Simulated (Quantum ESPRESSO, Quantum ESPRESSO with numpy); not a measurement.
# BN under biaxial strain, [111] free, part 2 of 2

How do the gap, the valleys and the masses of BN change in a film strained to its substrate, grown along [111]? The cell was relaxed beforehand at this level; its volume lies 1.5 % under that of the starting entry.

Quantum ESPRESSO 7.5; DFT PBEsol, scalar-relativistic, plane waves, GBRV ultrasoft pseudopotentials.

So far, gap (eV): step 4 (band edges, strain +0 %) 4.29; step 6 (strain -0.005) 4.29; step 8 (strain 0.005) 4.26; step 10 (strain -0.01) 4.28; step 12 (strain 0.01) 4.23.

## (14) Band edges, strain -1.5 %

Input file bands.in:

```
&CONTROL
  verbosity = 'high'
  calculation   = 'bands'
  prefix        = 'x'
  outdir        = './tmp'
  pseudo_dir    = './pseudo'
/
&SYSTEM
  nbnd = 12
  ibrav       = 0
  nat         = 2
  ntyp        = 2
  ecutwfc     = 45.0
  ecutrho     = 270.0
  occupations = 'smearing'
  smearing    = 'gaussian'
  degauss     = 0.001
/
&ELECTRONS
  diago_full_acc = .true.
  diago_thr_init = 1.0d-9
  conv_thr         = 1.0d-10
  mixing_beta      = 0.7
  electron_maxstep = 100
/
ATOMIC_SPECIES
 B      10.8100  B.upf
 N      14.0070  N.upf
CELL_PARAMETERS angstrom
     0.021055437    1.797680837    1.797680837
     1.797680837    0.021055437    1.797680837
     1.797680837    1.797680837    0.021055437
ATOMIC_POSITIONS crystal
 B      0.000202932   0.000202932   0.000202932
 N      0.249797068   0.249797068   0.249797068
K_POINTS crystal
 212
   0.000000000  0.500000000  0.500000000 1
   0.000134043  0.511444392  0.511444392 1
   0.011444392  0.500134043  0.511444392 1
   0.011444392  0.511444392  0.500134043 1
   0.008187190  0.508187190  0.516184814 1
  -0.007997624  0.507997624  0.500000000 1
   0.008187190  0.516184814  0.508187190 1
  -0.007997624  0.500000000  0.507997624 1
      [... 204 more points cut here ...]
```

Started as:

```sh
> OMP_NUM_THREADS=1 mpirun -n 3 pw.x -nk 3 -in bands.in > bands.out
```

Elapsed: 8.3 s, on 3 MPI ranks of Intel Xeon at 2.80GHz (Skylake/Cascade Lake), shared host; peak memory 0.2 GiB.

Principal masses from central differences at 0.008 and 0.03 1/Å; none where several bands meet, where no mass tensor could be fitted or where the gap at the point is too small for a parabola; 0.04 and 0.08 1/Å away from Γ, extrapolated to zero step, since the plane-wave count jumps with k; further search points (duplicates, points on the flank of a listed extremum, points without a mass tensor) are left out. Band extrema:

| band | point | k1 | k2 | k3 | valleys in the zone | degeneracy | E - E_VBM (eV) | direct gap there (eV) | m1 (m_e) | m2 (m_e) | m3 (m_e) | DOS mass of one valley (m_e) | conductivity mass (m_e) | non-parabolicity (1/eV) |
| --- | --- | --- | --- | --- | --- | --- | --- | --- | --- | --- | --- | --- | --- | --- |
| conduction | (0,0.5,0.5) | 0 | 0.5 | 0.5 | 3 | 1 | 4.269 | 9.302 | 0.277 | 0.31 | 0.876 | 0.422 | 0.376 | - |
| valence | Γ | 0 | 0 | 0 | 1 | 2 | 0 | 8.511 | - | - | - | - | - | - |

The gap is 4.269 eV, -22 meV against the first member of the series.

## (15) Cell, strain +1.5 %

Input file relax.in:

```
&CONTROL
  calculation   = 'relax'
  prefix        = 'x'
  outdir        = './tmp'
  pseudo_dir    = './pseudo'
  tprnfor       = .true.
  tstress       = .true.
  forc_conv_thr = 1.5d-04
  etot_conv_thr = 1.0d-06
  nstep         = 40
/
&SYSTEM
  ibrav       = 0
  nat         = 2
  ntyp        = 2
  ecutwfc     = 45.0
  ecutrho     = 270.0
  occupations = 'smearing'
  smearing    = 'gaussian'
  degauss     = 0.001
/
&ELECTRONS
  conv_thr         = 1.0d-10
  mixing_beta      = 0.7
  electron_maxstep = 100
/
&IONS
/
ATOMIC_SPECIES
 B      10.8100  B.upf
 N      14.0070  N.upf
CELL_PARAMETERS angstrom
    -0.020932519    1.809803300    1.809803300
     1.809803300   -0.020932519    1.809803300
     1.809803300    1.809803300   -0.020932519
ATOMIC_POSITIONS crystal
 B      0.000000000   0.000000000   0.000000000
 N      0.250000000   0.250000000   0.250000000
K_POINTS automatic
 8 8 8 0 0 0
```

Started as:

```sh
> OMP_NUM_THREADS=1 mpirun -n 3 pw.x -nk 3 -in relax.in > relax.out
```

Run time: 6.1 s. Hardware: 3 MPI ranks; peak memory 0.2 GiB.

With a free strain of -0.24 %, built into this cell, the stress on the free axis is gone.

## (16) Band edges, strain +1.5 %

Input file bands.in:

```
&CONTROL
  verbosity = 'high'
  calculation   = 'bands'
  prefix        = 'x'
  outdir        = './tmp'
  pseudo_dir    = './pseudo'
/
&SYSTEM
  nbnd = 12
  ibrav       = 0
  nat         = 2
  ntyp        = 2
  ecutwfc     = 45.0
  ecutrho     = 270.0
  occupations = 'smearing'
  smearing    = 'gaussian'
  degauss     = 0.001
/
&ELECTRONS
  diago_full_acc = .true.
  diago_thr_init = 1.0d-9
  conv_thr         = 1.0d-10
  mixing_beta      = 0.7
  electron_maxstep = 100
/
ATOMIC_SPECIES
 B      10.8100  B.upf
 N      14.0070  N.upf
CELL_PARAMETERS angstrom
    -0.020932519    1.809803300    1.809803300
     1.809803300   -0.020932519    1.809803300
     1.809803300    1.809803300   -0.020932519
ATOMIC_POSITIONS crystal
 B     -0.000121730  -0.000121730  -0.000121730
 N      0.250121730   0.250121730   0.250121730
K_POINTS crystal
 212
   0.000000000  0.500000000  0.500000000 1
  -0.000133261  0.511521566  0.511521566 1
   0.011521566  0.499866739  0.511521566 1
   0.011521566  0.511521566  0.499866739 1
   0.008052748  0.508052748  0.516293954 1
  -0.008241207  0.508241207  0.500000000 1
   0.008052748  0.516293954  0.508052748 1
  -0.008241207  0.500000000  0.508241207 1
      [... 204 more points cut here ...]
```

Started as:

```sh
> OMP_NUM_THREADS=1 mpirun -n 3 pw.x -nk 3 -in bands.in > bands.out
```

It took 9.2 s on 3 MPI ranks; peak memory 0.2 GiB; 25 s of CPU time.

Principal masses from central differences at 0.008 and 0.03 1/Å; none where several bands meet, where no mass tensor could be fitted or where the gap at the point is too small for a parabola; 0.04 and 0.08 1/Å away from Γ, extrapolated to zero step, since the plane-wave count jumps with k; further search points (duplicates, points on the flank of a listed extremum, points without a mass tensor) are left out. Band extrema:

| band | point | k1 | k2 | k3 | valleys in the zone | degeneracy | E - E_VBM (eV) | direct gap there (eV) | m1 (m_e) | m2 (m_e) | m3 (m_e) | DOS mass of one valley (m_e) | conductivity mass (m_e) | non-parabolicity (1/eV) |
| --- | --- | --- | --- | --- | --- | --- | --- | --- | --- | --- | --- | --- | --- | --- |
| conduction | (0,0.5,0.5) | 0 | 0.5 | 0.5 | 3 | 1 | 4.201 | 8.979 | 0.28 | 0.313 | 0.895 | 0.428 | 0.381 | - |
| valence | Γ | 0 | 0 | 0 | 1 | 1 | 0 | 8.472 | 0.258 | 1.25 | 1.25 | 0.737 | 0.547 | - |

The gap is 4.201 eV, -90 meV against the first member of the series.

## (17) Cell, strain -2 %

relax.in: that of step 15 with these lines changed.

```diff
@@ -32,5 +32,5 @@
 CELL_PARAMETERS angstrom
-    -0.020932519    1.809803300    1.809803300
-     1.809803300   -0.020932519    1.809803300
-     1.809803300    1.809803300   -0.020932519
+     0.028081146    1.795688144    1.795688144
+     1.795688144    0.028081146    1.795688144
+     1.795688144    1.795688144    0.028081146
 ATOMIC_POSITIONS crystal
```

Started as:

```sh
> OMP_NUM_THREADS=1 mpirun -n 3 pw.x -nk 3 -in relax.in > relax.out
```

Run time: 8 s. Hardware: 3 MPI ranks; peak memory 0.2 GiB; 21 s of CPU time.

With a free strain of +0.34 %, built into this cell, the stress on the free axis is gone.

## (18) Band edges, strain -2 %

Input file bands.in:

```
&CONTROL
  verbosity = 'high'
  calculation   = 'bands'
  prefix        = 'x'
  outdir        = './tmp'
  pseudo_dir    = './pseudo'
/
&SYSTEM
  nbnd = 12
  ibrav       = 0
  nat         = 2
  ntyp        = 2
  ecutwfc     = 45.0
  ecutrho     = 270.0
  occupations = 'smearing'
  smearing    = 'gaussian'
  degauss     = 0.001
/
&ELECTRONS
  diago_full_acc = .true.
  diago_thr_init = 1.0d-9
  conv_thr         = 1.0d-10
  mixing_beta      = 0.7
  electron_maxstep = 100
/
ATOMIC_SPECIES
 B      10.8100  B.upf
 N      14.0070  N.upf
CELL_PARAMETERS angstrom
     0.028081146    1.795688144    1.795688144
     1.795688144    0.028081146    1.795688144
     1.795688144    1.795688144    0.028081146
ATOMIC_POSITIONS crystal
 B      0.000289840   0.000289840   0.000289840
 N      0.249710160   0.249710160   0.249710160
K_POINTS crystal
 212
   0.000000000  0.500000000  0.500000000 1
   0.000178770  0.511431706  0.511431706 1
   0.011431706  0.500178770  0.511431706 1
   0.011431706  0.511431706  0.500178770 1
   0.008209846  0.508209846  0.516166873 1
  -0.007957027  0.507957027  0.500000000 1
   0.008209846  0.516166873  0.508209846 1
  -0.007957027  0.500000000  0.507957027 1
      [... 204 more points cut here ...]
```

Started as:

```sh
> OMP_NUM_THREADS=1 mpirun -n 3 pw.x -nk 3 -in bands.in > bands.out
```

Wall time 8.3 s (3 MPI ranks); peak memory 0.2 GiB.

Principal masses from central differences at 0.008 and 0.03 1/Å; none where several bands meet, where no mass tensor could be fitted or where the gap at the point is too small for a parabola; 0.04 and 0.08 1/Å away from Γ, extrapolated to zero step, since the plane-wave count jumps with k; further search points (duplicates, points on the flank of a listed extremum, points without a mass tensor) are left out. Band extrema:

| band | point | k1 | k2 | k3 | valleys in the zone | degeneracy | E - E_VBM (eV) | direct gap there (eV) | m1 (m_e) | m2 (m_e) | m3 (m_e) | DOS mass of one valley (m_e) | conductivity mass (m_e) | non-parabolicity (1/eV) |
| --- | --- | --- | --- | --- | --- | --- | --- | --- | --- | --- | --- | --- | --- | --- |
| conduction | (0,0.5,0.5) | 0 | 0.5 | 0.5 | 3 | 1 | 4.254 | 9.309 | 0.272 | 0.316 | 0.872 | 0.421 | 0.375 | - |
| valence | Γ | 0 | 0 | 0 | 1 | 2 | 0 | 8.39 | - | - | - | - | - | - |

The gap is 4.254 eV, -37 meV against the first member of the series.

## (19) Cell, strain +2 %

relax.in: that of step 17 with these lines changed.

```diff
@@ -32,5 +32,5 @@
 CELL_PARAMETERS angstrom
-     0.028081146    1.795688144    1.795688144
-     1.795688144    0.028081146    1.795688144
-     1.795688144    1.795688144    0.028081146
+    -0.027900385    1.811853837    1.811853837
+     1.811853837   -0.027900385    1.811853837
+     1.811853837    1.811853837   -0.027900385
 ATOMIC_POSITIONS crystal
```

Started as:

```sh
> OMP_NUM_THREADS=1 mpirun -n 3 pw.x -nk 3 -in relax.in > relax.out
```

It took 8.3 s on 3 MPI ranks; peak memory 0.2 GiB; 21 s of CPU time.

With a free strain of -0.32 %, built into this cell, the stress on the free axis is gone.

## (20) Band edges, strain +2 %

Input file bands.in:

```
&CONTROL
  verbosity = 'high'
  calculation   = 'bands'
  prefix        = 'x'
  outdir        = './tmp'
  pseudo_dir    = './pseudo'
/
&SYSTEM
  nbnd = 12
  ibrav       = 0
  nat         = 2
  ntyp        = 2
  ecutwfc     = 45.0
  ecutrho     = 270.0
  occupations = 'smearing'
  smearing    = 'gaussian'
  degauss     = 0.001
/
&ELECTRONS
  diago_full_acc = .true.
  diago_thr_init = 1.0d-9
  conv_thr         = 1.0d-10
  mixing_beta      = 0.7
  electron_maxstep = 100
/
ATOMIC_SPECIES
 B      10.8100  B.upf
 N      14.0070  N.upf
CELL_PARAMETERS angstrom
    -0.027900385    1.811853837    1.811853837
     1.811853837   -0.027900385    1.811853837
     1.811853837    1.811853837   -0.027900385
ATOMIC_POSITIONS crystal
 B     -0.000145916  -0.000145916  -0.000145916
 N      0.250145915   0.250145915   0.250145915
K_POINTS crystal
 212
   0.000000000  0.500000000  0.500000000 1
  -0.000177619  0.511534620  0.511534620 1
   0.011534620  0.499822381  0.511534620 1
   0.011534620  0.511534620  0.499822381 1
   0.008030612  0.508030612  0.516312416 1
  -0.008281804  0.508281804  0.500000000 1
   0.008030612  0.516312416  0.508030612 1
  -0.008281804  0.500000000  0.508281804 1
      [... 204 more points cut here ...]
```

Started as:

```sh
> OMP_NUM_THREADS=1 mpirun -n 3 pw.x -nk 3 -in bands.in > bands.out
```

Wall time 9.2 s (3 MPI ranks); peak memory 0.2 GiB; 23 s of CPU time.

Principal masses from central differences at 0.008 and 0.03 1/Å; none where several bands meet, where no mass tensor could be fitted or where the gap at the point is too small for a parabola; 0.04 and 0.08 1/Å away from Γ, extrapolated to zero step, since the plane-wave count jumps with k; further search points (duplicates, points on the flank of a listed extremum, points without a mass tensor) are left out. Band extrema:

| band | point | k1 | k2 | k3 | valleys in the zone | degeneracy | E - E_VBM (eV) | direct gap there (eV) | m1 (m_e) | m2 (m_e) | m3 (m_e) | DOS mass of one valley (m_e) | conductivity mass (m_e) | non-parabolicity (1/eV) |
| --- | --- | --- | --- | --- | --- | --- | --- | --- | --- | --- | --- | --- | --- | --- |
| conduction | (0,0.5,0.5) | 0 | 0.5 | 0.5 | 3 | 1 | 4.174 | 8.883 | 0.276 | 0.32 | 0.9 | 0.43 | 0.382 | - |
| valence | Γ | 0 | 0 | 0 | 1 | 1 | 0 | 8.372 | 0.265 | 1.24 | 1.24 | 0.74 | 0.556 | - |

The gap is 4.174 eV, -118 meV against the first member of the series.

## (21) The series

This step: DFT PBEsol, scalar-relativistic, plane waves, GBRV ultrasoft pseudopotentials (Quantum ESPRESSO with numpy post-processing).

In-plane strain imposed, axis 111 free. Series, by row:

| imposed strain | strain of the first free axis | strain of the second free axis | pressure (GPa) | volume (Å³/atom) | gap (eV) | VBM | CBM | electron conductivity mass (m_e) | hole conductivity mass (m_e) | next valence level below the top (eV) |
| --- | --- | --- | --- | --- | --- | --- | --- | --- | --- | --- |
| -0.02 | 0.00335 | - | 15.53 | 5.654 | 4.254 | Γ | (0,0.5,0.5) | 0.375 | - | - |
| -0.015 | 0.00251 | - | 11.39 | 5.707 | 4.269 | Γ | (0,0.5,0.5) | 0.376 | - | - |
| -0.01 | 0.00168 | - | 7.42 | 5.761 | 4.28 | Γ | (0,0.5,0.5) | 0.377 | 0.744 | 0.0787 |
| -0.005 | 8.50e-4 | - | 3.64 | 5.814 | 4.288 | Γ | (0,0.5,0.5) | 0.378 | 0.766 | 0.0369 |
| 0 | 2.00e-5 | - | 0.01 | 5.868 | 4.291 | Γ | (0,-0.5,-0.5) | 0.379 | 0.657 | - |
| 0.005 | -7.90e-4 | - | -3.44 | 5.922 | 4.26 | Γ | (0,0.5,0.5) | 0.379 | - | 0.0316 |
| 0.01 | -0.00161 | - | -6.74 | 5.976 | 4.23 | Γ | (0,0.5,0.5) | 0.38 | 0.539 | 0.0583 |
| 0.015 | -0.00241 | - | -9.88 | 6.031 | 4.201 | Γ | (0,0.5,0.5) | 0.381 | 0.547 | 0.0806 |
| 0.02 | -0.0032 | - | -12.88 | 6.085 | 4.174 | Γ | (0,0.5,0.5) | 0.382 | 0.556 | 0.0985 |

## (22) What came out

| Property | Result |
| --- | --- |
| strain -2 % | gap 4.254 eV, electron conductivity mass 0.375 mₑ |
| strain -1.5 % | gap 4.269 eV, electron conductivity mass 0.376 mₑ |
| strain -1 % | gap 4.280 eV, electron conductivity mass 0.377 mₑ |
| strain -0.5 % | gap 4.288 eV, electron conductivity mass 0.378 mₑ |
| strain +0 % | gap 4.291 eV, electron conductivity mass 0.379 mₑ |
| strain +0.5 % | gap 4.260 eV, electron conductivity mass 0.379 mₑ |
| strain +1 % | gap 4.230 eV, electron conductivity mass 0.38 mₑ |
| strain +1.5 % | gap 4.201 eV, electron conductivity mass 0.381 mₑ |
| strain +2 % | gap 4.174 eV, electron conductivity mass 0.382 mₑ |

Under compression the gap changes by -18 meV for each per cent of compression (line through 5 points, worst residual 4 meV). Under tension the gap changes by -59 meV for each per cent of tension (line through 5 points, worst residual 1 meV). At small strain the free axis responds with -0.16 times the imposed strain. The strain splits the valence top: the next level lies 79 meV below it at -1 % and 58 meV below it at +1 %. Without spin–orbit coupling, spacings that are not well above its splitting, and the hole masses, are not those of the real crystal. The structure type is kept, and no dislocations or phase changes relieve the strain. The electron mass in the table averages three directions; which valleys are lowest decides the masses in and across the plane. Masses in the series are curvatures where the edge is a single band and thermal averages where it is degenerate or crowded, so they are not all alike in kind. Semilocal functionals usually give gaps that are too small, and light masses that are too light along with them.

[Launcher and loader lines and one remark on files are left out of these logs.]

[Logs are printed without paths, hosts, clocks, repeated set-up lines and the standing remarks that a program may print on its own settings, such as how far it seeks lower states.]

[Hosts, paths, dates, database ids (printed as entryN), source tags and the programs' standing remarks are cut or masked in the printed files.]
